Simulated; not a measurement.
# BP (F-43m): Fe_B, q = +1

Aim: the structure, spin and electronic states of Fe_B in BP (F-43m) with charge +1. The model is a cell of 54 host atoms with 1 B taken out and 1 Fe put in.

Calculated with an electronic-structure code; plane-wave PAW DFT, r2SCAN; relaxation and single points of a defect supercell at fixed charge in a uniform background.

**1. The structure**

The cell holds 54 atoms: 26 B, 27 P and 1 Fe. Its edges and angles: a = 9.623 Å, b = 9.623 Å, c = 9.623 Å, α = 60.0°, β = 60.0°, γ = 60.0°. It derives from BP (space group F-43m). Nearest the centre at fractional (0.667, 0.333, 0.667): Fe47 at 0.00 Å, P22 at 1.96 Å, P40 at 1.96 Å, P24 at 1.96 Å, P28 at 1.96 Å, B41 at 3.21 Å, B35 at 3.21 Å, B29 at 3.21 Å. The cell carries charge +1.

The host's dielectric constants go in as inputs: 9.31 for the electrons alone, 9.42 with the ions, computed on the host (DFPT, PBEsol, on the r2SCAN cell), and a cell off the functional's own equilibrium shifts the ionic part.

The cell's shortest repeat is 9.6 Å.

The run is spin-polarised, with the moment locked to 2 μB.

**2. Relaxation, r2SCAN**

Each atom starts 0.05 Å or so off its site in a random direction: a symmetric start keeps its symmetry, and would miss off-centre moves and Jahn–Teller distortions. Forces are taken on a 2×2×2 shifted mesh. The cell holds 1 electron fewer than the neutral one, with a uniform background that keeps it neutral on the whole. The moment is locked at 2 μB to get this spin state; other moments, where tried, are runs of their own.

File qp1_M2.relax/input.yaml:

```yaml
crystal:
  lattice:
    - [0.0, 6.80455623, 6.80455623]
    - [6.80455623, 0.0, 6.80455623]
    - [6.80455623, 6.80455623, 0.0]
  atoms:
    - { symbol: B, position: [0.0, 0.0, 0.0] }
    - { symbol: P, position: [0.25, 0.25, 0.25] }
    - { symbol: B, position: [0.0, 0.0, 0.33333333] }
    - { symbol: P, position: [0.25, 0.25, 0.58333333] }
    - { symbol: B, position: [0.0, 0.0, 0.66666667] }
    - { symbol: P, position: [0.25, 0.25, 0.91666667] }
    - { symbol: B, position: [0.0, 0.33333333, 0.0] }
    - { symbol: P, position: [0.25, 0.58333333, 0.25] }
    - { symbol: B, position: [0.0, 0.33333333, 0.33333333] }
    - { symbol: P, position: [0.25, 0.58333333, 0.58333333] }
    - { symbol: B, position: [0.0, 0.33333333, 0.66666667] }
    - { symbol: P, position: [0.25, 0.58333333, 0.91666667] }
    - { symbol: B, position: [0.0, 0.66666667, 0.0] }
    - { symbol: P, position: [0.25, 0.91666667, 0.25] }
    - { symbol: B, position: [0.0, 0.66666667, 0.33333333] }
    - { symbol: P, position: [0.25, 0.91666667, 0.58333333] }
    - { symbol: B, position: [0.0, 0.66666667, 0.66666667] }
    - { symbol: P, position: [0.25, 0.91666667, 0.91666667] }
    - { symbol: B, position: [0.33333333, 0.0, 0.0] }
    - { symbol: P, position: [0.58333333, 0.25, 0.25] }
    - { symbol: B, position: [0.33333333, 0.0, 0.33333333] }
    - { symbol: P, position: [0.58333333, 0.25, 0.58333333] }
    - { symbol: B, position: [0.33333333, 0.0, 0.66666667] }
    - { symbol: P, position: [0.58333333, 0.25, 0.91666667] }
    - { symbol: B, position: [0.33333333, 0.33333333, 0.0] }
    - { symbol: P, position: [0.58333333, 0.58333333, 0.25] }
    - { symbol: B, position: [0.33333333, 0.33333333, 0.33333333] }
    - { symbol: P, position: [0.58333333, 0.58333333, 0.58333333] }
    - { symbol: B, position: [0.33333333, 0.33333333, 0.66666667] }
    - { symbol: P, position: [0.58333333, 0.58333333, 0.91666667] }
    - { symbol: B, position: [0.33333333, 0.66666667, 0.0] }
    - { symbol: P, position: [0.58333333, 0.91666667, 0.25] }
    - { symbol: B, position: [0.33333333, 0.66666667, 0.33333333] }
    - { symbol: P, position: [0.58333333, 0.91666667, 0.58333333] }
    - { symbol: B, position: [0.33333333, 0.66666667, 0.66666667] }
    - { symbol: P, position: [0.58333333, 0.91666667, 0.91666667] }
    - { symbol: B, position: [0.66666667, 0.0, 0.0] }
    - { symbol: P, position: [0.91666667, 0.25, 0.25] }
    - { symbol: B, position: [0.66666667, 0.0, 0.33333333] }
    - { symbol: P, position: [0.91666667, 0.25, 0.58333333] }
    - { symbol: B, position: [0.66666667, 0.0, 0.66666667] }
    - { symbol: P, position: [0.91666667, 0.25, 0.91666667] }
    - { symbol: B, position: [0.66666667, 0.33333333, 0.0] }
    - { symbol: P, position: [0.91666667, 0.58333333, 0.25] }
    - { symbol: B, position: [0.66666667, 0.33333333, 0.33333333] }
    - { symbol: P, position: [0.91666667, 0.58333333, 0.58333333] }
    - { symbol: Fe, position: [0.66666667, 0.33333333, 0.66666667], spin: 2.0 }
    - { symbol: P, position: [0.91666667, 0.58333333, 0.91666667] }
    - { symbol: B, position: [0.66666667, 0.66666667, 0.0] }
    - { symbol: P, position: [0.91666667, 0.91666667, 0.25] }
    - { symbol: B, position: [0.66666667, 0.66666667, 0.33333333] }
    - { symbol: P, position: [0.91666667, 0.91666667, 0.58333333] }
    - { symbol: B, position: [0.66666667, 0.66666667, 0.66666667] }
    - { symbol: P, position: [0.91666667, 0.91666667, 0.91666667] }
  host:
    repeats: [3, 3, 3]
    atoms:
      - { symbol: B, position: [0.0, 0.0, 0.0] }
      - { symbol: P, position: [0.75, 0.75, 0.75] }
total_charge: 1
basis:
  ecutwfc: 500
  xc_grid: 2
hamiltonian:
  xc: r2scan
  pseudopotentials: { kind: paw, paw: { folder: soft_1 } }
kpoints:
  mp_grid: { grid: [2, 2, 2], shift: [0.5, 0.5, 0.5] }
magnetization:
  spin_polarized: true
  initial_magnetization: 2
  spin_locking: { lock_magnetization: hard }
scf:
  occupations: { method: fixed }
  max_iter: 100
output:
  forces: true
  charged_corrections:
    epsilon: 9.31
    static_epsilon: 9.42
    defect_position: [0.666667, 0.333333, 0.666667]
relax:
  f_tol: 0.02
  max_steps: 80
  random_displacement: { amplitude: 0.05, seed: 8535 }
checkpoint:
  write: "../qp1_M2.relax.run"
  compress: false
  write_wavefunctions: true
  write_every: 100000
```

Run with:

```console
$ dft run input.yaml --threads 4 --pin off --max-ram 7536MiB --backend cpu --events-out ev --progress --plain --runs-dir out
```

Numbers of over 12 decimals in the logs are rounded to 6 here.

Log:

```text
[... repeated set-up lines and file paths are left out, and long positions are rounded to six places ...]
Warning: This run holds its total moment fixed (magnetization.spin_locking.lock_magnetization: hard) and mixes its density by anderson or broyden (scf.mixing.algorithm, typed or taken by auto). [...]
Engine: dft, aarch64-unknown-linux-gnu
Pseudopotentials: kind: paw
Pseudopotential: B, paw, valence charge 3, recommended cutoff 500 eV (meta_gga), soft_1/B.paw
Pseudopotential: P, paw, valence charge 5, recommended cutoff 500 eV (meta_gga), soft_1/P.paw
Pseudopotential: Fe, paw, valence charge 16, recommended cutoff 500 eV (meta_gga), soft_1/Fe.paw
Functional definition: r2SCAN
  parameter k0 = 0.174
  parameter k1 = 0.065
  parameter a1 = 4.9479
  exchange = r2scan_x(k0 = k0, k1 = k1, a1 = a1)
  correlation = r2scan_c
Crystal: 54 atoms, lattice volume = 630.129 Å³
Basis set: ecut = 500 eV, 16049 PW (Γ), exchange–correlation on 144×144×144 points (8 copies of the dense FFT grid, shifted against one another)
Bands: 169, of which v1, the nominal top of the filled ones, is band 114 counted from 1 (113 counted from 0)
Symmetry: 1 space group operations
k-points: 4 of 8 (time reversal used)
Non-local potential: B, projectors of the file, l = 0: 2, l = 1: 2, l = 2: 1
Non-local potential: P, projectors of the file, l = 0: 2, l = 1: 2, l = 2: 1
Non-local potential: Fe, projectors of the file, l = 0: 3, l = 1: 2, l = 2: 3, l = 3: 1
PAW form: soft (Blöchl's): semilocal exchange-correlation on the pseudo side does not see the compensation charge
PAW frozen core: B, regenerated for the run's functional (the file was generated under x = pbe(κ = 0.804, μ = 0.219515), c = pbe(β = 0.066725))
PAW frozen core: P, regenerated for the run's functional (the file was generated under x = pbe(κ = 0.804, μ = 0.219515), c = pbe(β = 0.066725))
PAW frozen core: Fe, regenerated for the run's functional (the file was generated under x = pbe(κ = 0.804, μ = 0.219515), c = pbe(β = 0.066725))
PAW one-centre angular grid: B, 302 points (default); XC on 223 of its mesh's 2233 points in the sphere
PAW one-centre angular grid: P, 302 points (default); XC on 160 Gauss nodes
PAW one-centre angular grid: Fe, 590 points (default); XC on 160 Gauss nodes
Initial density: superposition of atomic densities (chi_scale 0.1, normalization cell)
Starting moments: Σ|m| = 2 μB on 1 of 54 sites
Initial wavefunctions: pseudopotential atomic-orbital guess
Functional: x = r2scan, c = r2scan; τ floored in thin density (d = 2e-4 eV/Å³)
SCF iter   1: F=—  HF=-29095.414067 eV  |F-HF|=—  |Δ(HF+E_count)|=         —  Δρ=6.36e-2 (↑4.31e-2 ↓6.36e-2)  dr2=8.09e1  dr2_τ=1.46e0  dr2_m=1.98e0  M=2.000 μB ∫|m|=2.013 μB  β_m=1.20  ethr=3.10e-3  ⟨swp⟩=5.8  Hψ=5011  notcnv=0  defer=401
preconditioner: auto → Resta (q_TF=auto, 2.303 Å⁻¹)  ε∞=4.7  [insulator: Δε(μ)=0.082 eV  Ē_g=11.471 eV  n_scr=136 (ndim 8)  ℏωp=21.9 eV  f_vac=0.000  ε∞_Penn≈4.7]
spin=Collinear: Resta preconditioning applied to the charge; magnetization (m = ρ↑ − ρ↓) channel mixes plain (no charge-response kernel on spin).
SCF iter   2: F=—  HF=-29089.041213 eV  |F-HF|=—  |Δ(HF+E_count)|=    6.37e0  Δρ=5.83e-2 (↑4.08e-2 ↓5.83e-2)  dr2=6.13e1  dr2_τ=2.63e-1  dr2_m=8.10e-1  M=2.000 μB ∫|m|=2.197 μB  β_m=1.20  ethr=3.10e-3  ⟨swp⟩=5.0  Hψ=2516  notcnv=0  defer=418  κ⁻¹=1.0e0(r=1)
SCF iter   3: F=—  HF=-29085.850334 eV  |F-HF|=—  |Δ(HF+E_count)|=    3.19e0  Δρ=2.88e-2 (↑2.61e-2 ↓2.88e-2)  dr2=2.20e1  dr2_τ=4.06e-2  dr2_m=7.23e-2  M=2.000 μB ∫|m|=2.116 μB  β_m=1.20  ethr=3.10e-3  ⟨swp⟩=4.0  Hψ=2413  notcnv=0  defer=416  κ⁻¹=1.9e-2(r=2)
SCF iter   4: F=—  HF=-29083.380148 eV  |F-HF|=—  |Δ(HF+E_count)|=    2.47e0  Δρ=1.14e-2 (↑1.05e-2 ↓1.14e-2)  dr2=2.80e0  dr2_τ=1.55e-2  dr2_m=2.41e-2  M=2.000 μB ∫|m|=2.228 μB  β_m=1.20  ethr=3.10e-3  ⟨swp⟩=3.0  Hψ=2119  notcnv=0  defer=423  κ⁻¹=3.8e-3(r=3)
SCF iter   5: F=—  HF=-29083.349749 eV  |F-HF|=—  |Δ(HF+E_count)|=   3.04e-2  Δρ=4.96e-3 (↑4.47e-3 ↓4.96e-3)  dr2=5.64e-1  dr2_τ=1.56e-3  dr2_m=1.16e-2  M=2.000 μB ∫|m|=2.141 μB  β_m=1.20  ethr=1.23e-3  ⟨swp⟩=2.2  Hψ=1561  notcnv=0  defer=424  κ⁻¹=5.6e-4(r=4)
SCF iter   6: F=—  HF=-29083.313561 eV  |F-HF|=—  |Δ(HF+E_count)|=   3.62e-2  Δρ=3.78e-3 (↑1.17e-3 ↓3.78e-3)  dr2=1.22e-1  dr2_τ=5.92e-4  dr2_m=1.92e-2  M=2.000 μB ∫|m|=2.100 μB  β_m=1.20  ethr=2.47e-4  ⟨swp⟩=2.9  Hψ=2295  notcnv=0  defer=424  κ⁻¹=1.2e-4(r=5)
SCF iter   7: F=—  HF=-29083.343569 eV  |F-HF|=—  |Δ(HF+E_count)|=   3.00e-2  Δρ=9.01e-4 (↑7.31e-4 ↓9.01e-4)  dr2=1.18e-2  dr2_τ=2.21e-4  dr2_m=4.31e-4  M=2.000 μB ∫|m|=2.105 μB  β_m=1.20  ethr=5.37e-5  ⟨swp⟩=2.8  Hψ=1945  notcnv=0  defer=424  κ⁻¹=3.3e-5(r=6)
SCF iter   8: F=—  HF=-29083.347969 eV  |F-HF|=—  |Δ(HF+E_count)|=   4.40e-3  Δρ=5.97e-4 (↑5.05e-4 ↓5.97e-4)  dr2=4.15e-3  dr2_τ=8.95e-5  dr2_m=3.17e-4  M=2.000 μB ∫|m|=2.116 μB  β_m=1.20  ethr=5.19e-6  ⟨swp⟩=2.1  Hψ=1888  notcnv=0  defer=424  κ⁻¹=3.9e-6(r=7)
SCF iter   9: F=—  HF=-29083.350034 eV  |F-HF|=—  |Δ(HF+E_count)|=   2.07e-3  Δρ=1.78e-4 (↑1.54e-4 ↓1.78e-4)  dr2=3.66e-4  dr2_τ=6.45e-6  dr2_m=3.45e-5  M=2.000 μB ∫|m|=2.115 μB  β_m=1.20  ethr=1.82e-6  ⟨swp⟩=2.6  Hψ=2050  notcnv=0  defer=424  κ⁻¹=3.1e-7(r=8)
SCF iter  10: F=—  HF=-29083.350327 eV  |F-HF|=—  |Δ(HF+E_count)|=   2.93e-4  Δρ=7.77e-5 (↑6.49e-5 ↓7.77e-5)  dr2=8.73e-5  dr2_τ=7.75e-7  dr2_m=1.67e-6  M=2.000 μB ∫|m|=2.109 μB  β_m=1.20  ethr=1.61e-7  ⟨swp⟩=2.1  Hψ=1872  notcnv=0  defer=424  κ⁻¹=3.8e-7(r=8)
SCF iter  11: F=—  HF=-29083.350503 eV  |F-HF|=—  |Δ(HF+E_count)|=   1.75e-4  Δρ=1.01e-4 (↑2.07e-5 ↓1.01e-4)  dr2=1.13e-4  dr2_τ=4.51e-7  dr2_m=1.31e-5  M=2.000 μB ∫|m|=2.107 μB  β_m=1.20  ethr=3.83e-8  ⟨swp⟩=2.5  Hψ=1881  notcnv=0  defer=424  κ⁻¹=6.5e-7(r=8)
SCF iter  12: F=—  HF=-29083.350522 eV  |F-HF|=—  |Δ(HF+E_count)|=   1.97e-5  Δρ=4.24e-5 (↑9.87e-6 ↓4.24e-5)  dr2=2.27e-5  dr2_τ=1.25e-7  dr2_m=2.46e-6  M=2.000 μB ∫|m|=2.107 μB  β_m=1.20  ethr=3.83e-8  ⟨swp⟩=1.5  Hψ=1136  notcnv=0  defer=424  κ⁻¹=2.9e-7(r=8)
SCF iter  13: F=—  HF=-29083.350541 eV  |F-HF|=—  |Δ(HF+E_count)|=   1.85e-5  Δρ=1.18e-5 (↑8.37e-6 ↓1.18e-5)  dr2=1.23e-6  dr2_τ=2.01e-8  dr2_m=3.32e-7  M=2.000 μB ∫|m|=2.107 μB  β_m=1.20  ethr=4.39e-9  ⟨swp⟩=4.5  Hψ=3602  notcnv=0  κ⁻¹=3.2e-7(r=8)
SCF iter  14: F=-29083.350556 eV  HF=-29083.350550 eV  |F-HF|=5.84e-6  |Δ(HF+E_count)|=   9.53e-6  Δρ=8.83e-6 (↑6.10e-6 ↓8.83e-6)  dr2=4.44e-7  dr2_τ=5.35e-9  dr2_m=2.33e-7  M=2.000 μB ∫|m|=2.107 μB  ethr=5.39e-10  ⟨swp⟩=4.0  Hψ=3277  notcnv=0
SCF 1 converged in 14 iterations: F = -29083.350556 eV  dr2 = 4.44e-7
[...]
relax step   6: F+E_penalty+E_count = -29086.18691800 eV  Δ(F+E_penalty+E_count) = -3.750e-5 eV  max|allowed force component| = 5.116e-3 eV/Å  Δτ_max = 0.0016 Å  (6 SCF iters, accepted)
SCF iter   1: F=—  HF=-29086.187039 eV  |F-HF|=—  |Δ(HF+E_count)|=         —  Δρ=7.22e-5 (↑2.78e-5 ↓7.22e-5)  dr2=1.31e-5  dr2_τ=3.58e-5  dr2_m=7.59e-6  M=2.000 μB ∫|m|=2.657 μB  β_m=1.20  ethr=6.78e-8  ⟨swp⟩=5.0  Hψ=2699  notcnv=0  defer=424
SCF iter   2: F=—  HF=-29086.186923 eV  |F-HF|=—  |Δ(HF+E_count)|=   1.16e-4  Δρ=3.10e-5 (↑3.10e-5 ↓2.86e-5)  dr2=6.31e-6  dr2_τ=1.85e-7  dr2_m=1.82e-7  M=2.000 μB ∫|m|=2.657 μB  β_m=1.20  ethr=5.74e-9  ⟨swp⟩=2.8  Hψ=2345  notcnv=0  defer=424  κ⁻¹=1.0e0(r=1)
SCF iter   3: F=—  HF=-29086.186925 eV  |F-HF|=—  |Δ(HF+E_count)|=   2.32e-6  Δρ=2.20e-5 (↑2.09e-5 ↓2.20e-5)  dr2=3.37e-6  dr2_τ=9.67e-8  dr2_m=1.13e-8  M=2.000 μB ∫|m|=2.657 μB  β_m=1.20  ethr=2.77e-9  ⟨swp⟩=2.0  Hψ=1876  notcnv=0  defer=424  κ⁻¹=1.8e-2(r=2)
SCF iter   4: F=—  HF=-29086.186928 eV  |F-HF|=—  |Δ(HF+E_count)|=   2.62e-6  Δρ=1.03e-5 (↑9.53e-6 ↓1.03e-5)  dr2=1.37e-6  dr2_τ=1.48e-8  dr2_m=1.13e-8  M=2.000 μB ∫|m|=2.657 μB  β_m=1.20  ethr=1.48e-9  ⟨swp⟩=2.1  Hψ=1879  notcnv=0  defer=424  κ⁻¹=1.7e-2(r=3)
SCF iter   5: F=—  HF=-29086.186928 eV  |F-HF|=—  |Δ(HF+E_count)|=   4.88e-7  Δρ=4.37e-6 (↑3.86e-6 ↓4.37e-6)  dr2=1.68e-7  dr2_τ=2.49e-9  dr2_m=3.60e-9  M=2.000 μB ∫|m|=2.657 μB  β_m=1.20  ethr=5.99e-10  ⟨swp⟩=2.5  Hψ=1882  notcnv=0  defer=424  κ⁻¹=2.2e-3(r=4)
SCF iter   6: F=-29086.186929 eV  HF=-29086.186929 eV  |F-HF|=8.53e-8  |Δ(HF+E_count)|=   1.65e-7  Δρ=2.95e-6 (↑2.42e-6 ↓2.95e-6)  dr2=6.79e-8  dr2_τ=7.61e-10  dr2_m=1.11e-9  M=2.000 μB ∫|m|=2.657 μB  ethr=4.39e-11  ⟨swp⟩=4.9  Hψ=3522  notcnv=0
SCF 7 converged in 6 iterations: F = -29086.186929 eV  dr2 = 6.79e-8
relax step   7: F+E_penalty+E_count = -29086.18692872 eV  Δ(F+E_penalty+E_count) = -1.072e-5 eV  max|allowed force component| = 1.152e-3 eV/Å  Δτ_max = 0.0014 Å  (6 SCF iters, accepted)
NSCF: frozen V_eff on 4 k-points
the band table was solved once a step of the walk had ended and its energy, with any forces and stress, was formed, with the checks that follow a solve (8146 applications of the Hamiltonian). They found nothing against the state; [...]
iter 1 solved again at ethr=2.98e-11 eV; its pass at ethr=3.10e-3 eV (dr2=6.80e-8 eV) is discarded
SCF iter   1: F=—  HF=-29086.186929 eV  |F-HF|=—  |Δ(HF+E_count)|=         —  Δρ=2.95e-6 (↑2.42e-6 ↓2.95e-6)  dr2=6.79e-8  dr2_τ=7.61e-10  dr2_m=1.11e-9  M=2.000 μB ∫|m|=2.657 μB  β_m=1.20  ethr=2.98e-11  ⟨swp⟩=1.0  Hψ=3776  notcnv=0
SCF iter   2: F=-29086.186929 eV  HF=-29086.186929 eV  |F-HF|=6.41e-8  |Δ(HF+E_count)|=   4.30e-8  Δρ=2.56e-6 (↑1.93e-6 ↓2.56e-6)  dr2=4.44e-8  dr2_τ=4.72e-10  dr2_m=8.71e-10  M=2.000 μB ∫|m|=2.657 μB  ethr=2.98e-11  ⟨swp⟩=3.5  Hψ=3212  notcnv=0
SCF 8 converged in 2 iterations: F = -29086.186929 eV  dr2 = 4.44e-8
NSCF: frozen V_eff on 4 k-points
the band table was solved once a step of the walk had ended and its energy, with any forces and stress, was formed, with the checks that follow a solve (5036 applications of the Hamiltonian). They found nothing against the state; [...]
SCF converged after 2 iterations
Stability not checked: this state was not tested for a lower state beside it, because the mixer in use, unlike msr1, does not test its closes by its own steps (another_mixer; see scf.mixing.algorithm and scf.lower_state_search)
Magnetization: 2.0000 μB (115.0000 up, 113.0000 down)
Absolute magnetization: 2.6637 μB (∫|ρ↑−ρ↓|, with the PAW one-centre terms)
Spin contamination: 0.2413 ħ² per cell (⟨S²⟩ above its minimum at these occupations)
Per-site moments (μB) at R_I (Å): [(-0.000244239, 0.808113), (-0.00049942, 0.809323), (-0.00019383, 0.808228), [... 51 left out ...]
Free energy (F): -29086.186929 eV
Harris-Foulkes:  -29086.186929 eV  (|F-HF|=6.41e-8)
Internal energy: -29086.186929 eV  (E = F + TS)
E sigma→0 (E₀):  -29086.186929 eV
Fermi energy:    9.728276 (↑ 9.827513, ↓ 9.065363) eV
--- Per-component energies (eV) ---
  E_band       = 161.241332
  E_kinetic    = 3537.659687
  E_local      = -5606.177201  (includes V_loc(G=0)·N_el)
  E_nonlocal   = 1336.405427
  E_hartree    = 2212.874659
  E_xc         = -2807.403663
  E_vxc        = -3048.516993  (∫ρ·V_xc dr)
  E_paw        = -18749.246176  (= ΣΔE_a)
  E_vpaw       = -626.309475  (= ΣTr[D̂ρ^β])
  E_aug_tail   = -0.001144  (compensation charges beyond the density's cutoff)
  E_vtau       = 142.433917  (kinetic-family band-sum trace: ∫τ·v_τ [+ j·A + Jᵃ·Aᵃ] dr)
  E_ewald      = -9007.076804
  E_core_change = -3.221712  (= ΣΔE_core)
  E_smearing   = -0.000000  (= −TS)
  E_closure    = -0.000000  (closes the sum)
  E_deformation_potential = 16.545147  (in the stress; not in F)
  Σ components = -29086.186929   (vs F -29086.186929, Δ=0.00e0)
--- Forces (eV/Å), atoms counted from 1 ---
  atom   1  B     -0.00013530    -0.00010710     0.00011379
  atom   2  P     -0.00016284    -0.00003837    -0.00004231
  [... 19 atoms left out ...]
  atom  22  P     -0.00053623    -0.00117644    -0.00055935
  [... 1 atom left out ...]
  atom  24  P      0.00038387    -0.00019303    -0.00017062
  atom  25  B      0.00010834     0.00042608     0.00008175
  [... 2 atoms left out ...]
  atom  28  P     -0.00049973     0.00065659    -0.00057077
  atom  29  B      0.00022424     0.00046098     0.00047073
  [... 5 atoms left out ...]
  atom  35  B      0.00013659    -0.00024813     0.00046194
  [... 4 atoms left out ...]
  atom  40  P      0.00050825    -0.00027804     0.00012480
  atom  41  B      0.00010503     0.00000071     0.00008611
  [... 3 atoms left out ...]
  atom  45  B      0.00033687     0.00043830    -0.00010229
  [... 1 atom left out ...]
  atom  47  Fe     0.00025617     0.00045769     0.00032440
  [... 7 atoms left out ...]
  max |Σ_I F_I| component: 2.59e-3 eV/Å
--- Charged-cell corrections in eV (Makov–Payne, q = +1.000 e, ε = 9.420) ---
  F (periodic)     = -29086.186929  (uncorrected; the corrections below are reported, never added to it)
  E_corr1          = +0.257494  (monopole, q²α_M/2εL)
  F Makov-Payne    = -29085.929435  (F + E_corr1; no measured alignment; for a localised charge, not one spread in a band: unchecked)
  no potential alignment in this run, which stands beside a crystal: run the host's input off dft write-host-input, and read the two finished runs by dft place-levels (neither reads a slab, a wire or a sheet, whose cell leaves a vacuum)
--- Band table (eV; the first three rows and the last of 8) ---
  k-point 0 ↑: bands = ["-82.2703", "-47.7479", "-46.6542", "-46.6447", [... 161 left out ...] "15.7813", "15.8204", "15.8799", "16.0931"]
  k-point 1 ↑: bands = ["-82.2703", "-47.7479", "-46.6542", "-46.6447", [... 161 left out ...] "15.7277", "15.8668", "15.8788", "16.0752"]
  [... further k-points left out ...]
--- Relaxed structure (7 steps of the walk, 7 accepted, 0 SCFs on fresh bases) ---
  F+E_penalty+E_count = -29086.18692872 eV   max|allowed force component| = 1.152e-3 eV/Å
  atoms:
    - { symbol: B, position: [0.000871, -0.000776, 0.000204] }
    - { symbol: P, position: [0.250754, 0.249411, 0.250083] }
    [... 19 atoms left out ...]
    - { symbol: P, position: [0.576254, 0.244052, 0.575590] }
    [... 1 atom left out ...]
    - { symbol: P, position: [0.577037, 0.241204, 0.939135] }
    - { symbol: B, position: [0.330567, 0.334299, 0.000320] }
    [... 2 atoms left out ...]
    - { symbol: P, position: [0.575234, 0.606194, 0.574567] }
    - { symbol: B, position: [0.330337, 0.334329, 0.666915] }
    [... 5 atoms left out ...]
    - { symbol: B, position: [0.329767, 0.668513, 0.666918] }
    [... 4 atoms left out ...]
    - { symbol: P, position: [0.939819, 0.241196, 0.576365] }
    - { symbol: B, position: [0.668509, -0.002921, 0.667841] }
    [... 3 atoms left out ...]
    - { symbol: B, position: [0.667582, 0.334333, 0.329670] }
    [... 1 atom left out ...]
    - { symbol: Fe, position: [0.667671, 0.333954, 0.666987] }
    [... 7 atoms left out ...]
```

Wall time 19 min (4 threads of Arm Neoverse N1, shared host); peak memory 3.7 GiB.

Relaxation path:

```tsv
step	energy less that of the first step (eV)	largest force component (eV/Å)
1	0.0000	3.4992
2	-2.3241	1.2048
3	-2.8255	0.1855
4	-2.8358	0.0365
5	-2.8363	0.0123
6	-2.8364	0.0051
7	-2.8364	0.0012
```

The atoms that moved most (Å, from the sites as typed, ahead of the random displacement, the mean shift of all atoms taken out):

```tsv
atom	dx	dy	dz	length
P28	0.099	-0.117	0.099	0.182
P40	-0.104	0.108	0.096	0.178
P24	0.096	0.108	-0.104	0.178
P22	-0.090	-0.103	-0.090	0.163
B5	-0.019	0.024	-0.013	0.033
B35	0.018	-0.024	-0.013	0.033
B37	-0.013	0.024	-0.019	0.033
B51	-0.013	-0.024	0.018	0.033
```

The largest force component ends at 0.0012 eV/Å, within the tolerance of 0.02 eV/Å. The energy fell by 2.84 eV, counted from the randomly displaced start.

Neighbours of Fe47 at the end:

```tsv
atom	distance (Å)
P24	2.138
P40	2.138
P28	2.139
P22	2.143
B53	3.212
B11	3.225
B43	3.225
B9	3.226
B25	3.226
B41	3.234
B51	3.236
B35	3.236
B5	3.240
B37	3.240
B45	3.245
B29	3.245
```

[end of part 1 of 2]

[Logs are printed without paths, hosts, clocks, repeated set-up lines and the standing remarks that a program may print on its own settings, such as how far it seeks lower states.]

[Hosts, paths, dates, database ids (printed as entryN), source tags and the programs' standing remarks are cut or masked in the printed files.]

[A defect's name tells the site on which it was built; relaxed atoms can leave that site.]

[For some hosts the program warned that the k-mesh of the response run may be too coarse for force constants and the static dielectric constant; such warnings are not shown here.]
